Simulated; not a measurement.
# Cu (Fm-3m): ballistic conductance, part 3 of 3

Is Cu (Fm-3m) a good ballistic conductor?

unnamed code; plane-wave DFT, PBEsol, PAW files; ballistic transport by layer matching (Landauer), zero bias.

So far, lead conductance per cell (G₀): step 3 (current along the normal of (100)) 0.934.

## Step 6: Current along the normal of (311) (continued)

Open channels over k1 and k2. At -0.0180 eV from the Fermi level (the log's summary may quote the solved energy on the other side of it).

Ten even steps from '_' (1.00) to '@' (2.00), each cell a mean:
```
______--------@@____________________________
__####@@@@@@@@@@##__________________________
@@@@@@@@@@@@@@@@@@__________________________
@@@@@@@@@@@@@@@@@@______________________..##
@@@@@@@@@@@@@@@@@@==__________________==@@@@
@@@@@@@@@@@@@@@@@@@@______________..%%@@@@@@
@@@@@@@@@@@@@@@@@@@@____________++@@@@@@@@@@
@@@@@@@@@@@@@@@@@@@@%%::____::%%@@@@@@@@@@@@
======@@@@@@@@@@@@@@@@@@++++@@@@@@@@@@@@@@@@
________@@@@@@@@@@@@@@@@@@@@@@@@@@@@@@@@____
________@@@@@@@@@@@@@@@@@@@@@@@@@@@@@@--____
______@@@@@@@@@@@@@@@@@@@@@@@@@@@@@@@@______
__####@@@@@@@@@@@@@@@@@@@@@@@@@@@@@@@@##____
@@@@@@@@@@@@@@@@++____++@@@@@@@@@@@@@@@@@@@@
@@@@@@@@@@@@%%::________::@@@@@@@@@@@@@@@@@@
@@@@@@@@@@++______________@@@@@@@@@@@@@@@@@@
@@@@@@%%..________________%%@@@@@@@@@@@@@@@@
@@@@==______________________@@@@@@@@@@@@@@@@
@@..________________________@@@@@@@@@@@@@@@@
==__________________________@@@@@@@@@@@@@@@@
______________________________@@########____
______________________________--____________
```
Columns: k1 (b1) from -0.5 to 0.455; rows upwards: k2 (b2) from -0.5 to 0.471.

K parallel (0, 0); listed up to 1.5 Å⁻¹. Im kz of the slowest decaying states against energy, zero at the Fermi level:

| energy (eV) | decay 1 (Å⁻¹) | decay 2 (Å⁻¹) | decay 3 (Å⁻¹) | decay 4 (Å⁻¹) |
| --- | --- | --- | --- | --- |
| -0.270 | 0.756 | 0.875 | 1.08 | 1.10 |
| -0.234 | 0.763 | 0.877 | 1.08 | 1.10 |
| -0.198 | 0.770 | 0.880 | 1.09 | 1.11 |
| -0.162 | 0.777 | 0.882 | 1.10 | 1.11 |
| -0.126 | 0.784 | 0.885 | 1.10 | 1.12 |
| -0.090 | 0.790 | 0.887 | 1.11 | 1.12 |
| -0.054 | 0.797 | 0.889 | 1.11 | 1.12 |
| -0.018 | 0.803 | 0.891 | 1.12 | 1.13 |
| 0.018 | 0.809 | 0.893 | 1.12 | 1.13 |
| 0.054 | 0.815 | 0.895 | 1.13 | 1.14 |
| 0.090 | 0.821 | 0.897 | 1.13 | 1.14 |
| 0.126 | 0.826 | 0.899 | 1.14 | 1.15 |
| 0.162 | 0.832 | 0.901 | 1.14 | 1.15 |
| 0.198 | 0.837 | 0.902 | 1.14 | 1.16 |
| 0.234 | 0.843 | 0.904 | 1.15 | 1.16 |
| 0.270 | 0.848 | 0.906 | 1.15 | 1.16 |

The ballistic conductance of the lead is 1.1e15 S/m², 2.9 % over the 1.1e15 S/m² of the last finished run, no more than the error estimates, leads' steps apart, of 2.2 and 1.8 % together.

## Step 7: Sums over the Fermi surface

This step: plane-wave DFT, PBEsol, PAW files; ballistic transport by layer matching (Landauer), zero bias; Drude sums at 300 K from the states by energy.

Numbers from this step:

```
neutral level                                   : -0.05694 eV from the run's Fermi level
DOS at the Fermi level                          : 0.3064 states/eV a cell
DOS at the Fermi level per atom                 : 0.3064 states/eV an atom
plasma energies                                 : 8.910, 8.910, 8.910 eV
r.m.s. Fermi speed                              : 1082161 m/s
resistivity × relaxation time, principal values : 6.16e-22, 6.16e-22, 6.16e-22 Ω m s
resistivity × relaxation time                   : 6.16e-22 Ω m s
```

Conductivity over relaxation time, 300 K, Cartesian axes of the cell (S/(m s)):

```
1622320000000000000000                      0                      0
                     0 1622320000000000000000                      0
                     0                      0 1622320000000000000000
```

Table of density of states, thermal kernel of 300 K by energy, zero at the neutral level; read off at these points:

energy (eV), density of states, thermal kernel of 300 K (states/eV a cell) and a bar from the least value:
```
    -1.50       2.60 ##############################
    -1.40       0.66 #####
    -1.30       0.43 ##
    -1.20       0.41 ##
    -1.10       0.40 ##
    -1.00       0.38 ##
    -0.90       0.37 #
    -0.80       0.36 #
    -0.65       0.35 #
    -0.55       0.34 #
    -0.45       0.33 #
    -0.35       0.33 #
    -0.25       0.32 #
    -0.15       0.31 #
    -0.05       0.31 #
     0.00       0.31 #
     0.05       0.30 #
     0.15       0.30 
     0.25       0.29 
     0.35       0.29 
     0.45       0.29 
     0.55       0.28 
     0.65       0.28 
     0.80       0.27 
     0.90       0.27 
     1.00       0.27 
     1.10       0.27 
     1.20       0.26 
     1.30       0.26 
     1.40       0.26 
     1.50       0.26
```

The squared plasma energy, xx = yy = zz by chemical potential, zero at the neutral level:

chemical potential (eV), squared plasma energy, xx = yy = zz (eV²) and a bar from the least value:
```
    -1.50         27 
    -1.40         28 #
    -1.30         33 ##
    -1.20         37 ####
    -1.10         41 ######
    -1.00         45 #######
    -0.90         49 #########
    -0.80         53 ###########
    -0.65         59 #############
    -0.55         62 ##############
    -0.45         66 ###############
    -0.35         69 #################
    -0.25         72 ##################
    -0.15         75 ###################
    -0.05         78 ####################
     0.00         79 #####################
     0.05         81 #####################
     0.15         83 ######################
     0.25         86 #######################
     0.35         88 ########################
     0.45         90 #########################
     0.55         92 ##########################
     0.65         94 ##########################
     0.80         96 ###########################
     0.90         97 ############################
     1.00         99 ############################
     1.10        100 #############################
     1.20        101 #############################
     1.30        102 ##############################
     1.40        102 ##############################
     1.50        102 ##############################
```

The last column is rho x lambda for a spherical Fermi surface alone. Sharvin, by row:

| run | G per area (S/m²) | 0.75 / (G per area) (Ω m²) |
| --- | --- | --- |
| hkl100 | 1.11e15 | 6.77e-16 |
| hkl110 | 1.15e15 | 6.55e-16 |
| hkl111 | 1.08e15 | 6.94e-16 |
| hkl311 | 1.11e15 | 6.75e-16 |

## Step 8: Results

* Sharvin conductance along the normal of (100): 1.1e15 S/m²
* Sharvin conductance along the normal of (110): 1.1e15 S/m²
* Sharvin conductance along the normal of (111): 1.1e15 S/m²
* Sharvin conductance along the normal of (311): 1.1e15 S/m²
* DOS at the Fermi level per atom: 0.306 states/eV an atom
* r.m.s. Fermi speed: 1.1e6 m/s
* resistivity × relaxation time: 6.2e-22 Ω m s

What this shows: Cu (Fm-3m) conducts ballistically at 1.1 to 1.1×10¹⁵ S/m², near copper's free-electron value, G0 k_F²/4π = 1.14×10¹⁵ S/m² for k_F = 1.36 Å⁻¹. The mean over these directions is 1.1×10¹⁵ S/m²; for a spherical Fermi surface 3/(4 G/A) would give ρλ = 6.7×10⁻¹⁶ Ω m², and narrow wires want a small ρλ. The best direction conducts 6.0 % more than the worst, well beyond the error estimate of up to 3 % for each. With the measured resistivity, 1.725 µΩ cm at 300 K (CRC Handbook of Chemistry and Physics, 84th ed., 2003, Electrical Resistivity of Pure Metals), ρτ gives a relaxation time of 36 fs and a mean free path near 39 nm. A ballistic conductance counts channels; it says nothing of how often electrons scatter. 2 further runs are left out: refused by the program, or repeats without effect or without named leads.

Measured cost of this study's runs, whether or not they are used above (PBEsol, Cu, cutoff 420 eV), all on 2 threads of Intel Xeon 6975P-C (Granite Rapids), shared host:

| run | atoms | k-mesh | wall time |
| --- | --- | --- | --- |
| SCF, DOS and states by energy | 1 | 19×19×19 | 1.7 min |
| SCF and transmission | 2 | 15×15×11 | 23 s |
| SCF and transmission | 4 | 15×11×8 | 1.9 min |
| SCF and transmission | 3 | 18×18×7 | 27 s |
| SCF and transmission | 3 | 10×16×12 | 3.7 min |

[Logs are printed without paths, hosts, clocks, repeated set-up lines and the standing remarks that a program may print on its own settings, such as how far it seeks lower states.]

[Hosts, paths, dates, database ids (printed as entryN), source tags and the programs' standing remarks are cut or masked in the printed files.]
